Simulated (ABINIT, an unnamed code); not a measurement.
In doubt: one-shot GW on d or f shells is unsure (unnamed code), so the values of those runs are not to be relied on.

Two runs on Si3NiP4 (I-42m).

```
Si Ni P
1.0
    -2.57990    2.57990    5.17500
     2.57990   -2.57990    5.17500
     2.57990    2.57990   -5.17500
Si Ni P
3 1 4
Direct
  0.50000 0.50000 0.00000
  0.25000 0.75000 0.50000
  0.75000 0.25000 0.50000
  0.00000 0.00000 0.00000
  0.63860 0.12420 0.00000
  0.87580 0.87580 0.51440
  0.12420 0.63860 0.00000
  0.36140 0.36140 0.48560
```

The cell and positions come from the Crystallography Open Database and are kept as given unless a step says otherwise.

The first (ABINIT, G0W0 on LDA, norm-conserving files, 4×4×4 mesh, 99 bands, screening to 98 eV, Godby-Needs plasmon pole) moved the gap on the mesh from 0.30 eV to 0.52 eV.

Q: What gap does the second give (unnamed code, G0W0 on LDA, norm-conserving files, 4×4×4 mesh, 99 bands, screening to 97.96 eV, Godby-Needs plasmon pole)?

0.53 eV, that is +0.01 eV from the first. The unnamed code solves the quasiparticle equation, where the first program linearises it; linearised, the unnamed code gives 0.530 eV. The starting gaps are 0.300 eV and 0.300 eV, so the corrections differ by +0.010 eV. No run here separates the causes.

In the G0W0 run levels were corrected at 2 k points alone, so a gap called «on the mesh» is the least over those, and an edge elsewhere would be missed.

The 4×4×4 mesh is coarse for this cell (its supercell is 25 Å along the shortest edge). The RPA ε∞ on it, from the LDA start, is 18.75 and 20.45; such meshes misread the long-range screening, most where the gap is narrow.

Measured cost of this study's runs, whether or not they are used above (LDA, Si3NiP4, 8 atoms, k-mesh 4×4×4), on shared hosts:

| program | run | cutoff | bands | empty bands | screening cutoff | frequencies | hardware | wall time |
| --- | --- | --- | --- | --- | --- | --- | --- | --- |
| unnamed code | G0W0 | 1224.5 eV | – | 74 | 98 eV | plasmon pole | 4 threads of Arm Neoverse V2 | 84 s |

Each time is that of one step. Some steps read the files of earlier runs, which need not all be listed here.

[Paths, hosts, dates, memory and timing lines, banners, echoed tables and standing remarks are left out of the program output.]

[Logs are printed without paths, hosts, clocks, repeated set-up lines and the standing remarks that a program may print on its own settings, such as how far it seeks lower states.]

[Runs of the session that timed out or met a known fault of the program may be left out.]

[Hosts, paths, dates, database ids (printed as entryN), source tags and the programs' standing remarks are cut or masked in the printed files.]

[G0W0 gaps are taken among the corrected bands and points alone; a level outside them can change the order at an edge.]

[Where the unnamed code stands beside ABINIT at settings called matched, ABINIT's density can come from a denser mesh and the files from another edition; pairs whose starting gaps differed by over 0.03 eV were left out, so agreement reads better than it is.]
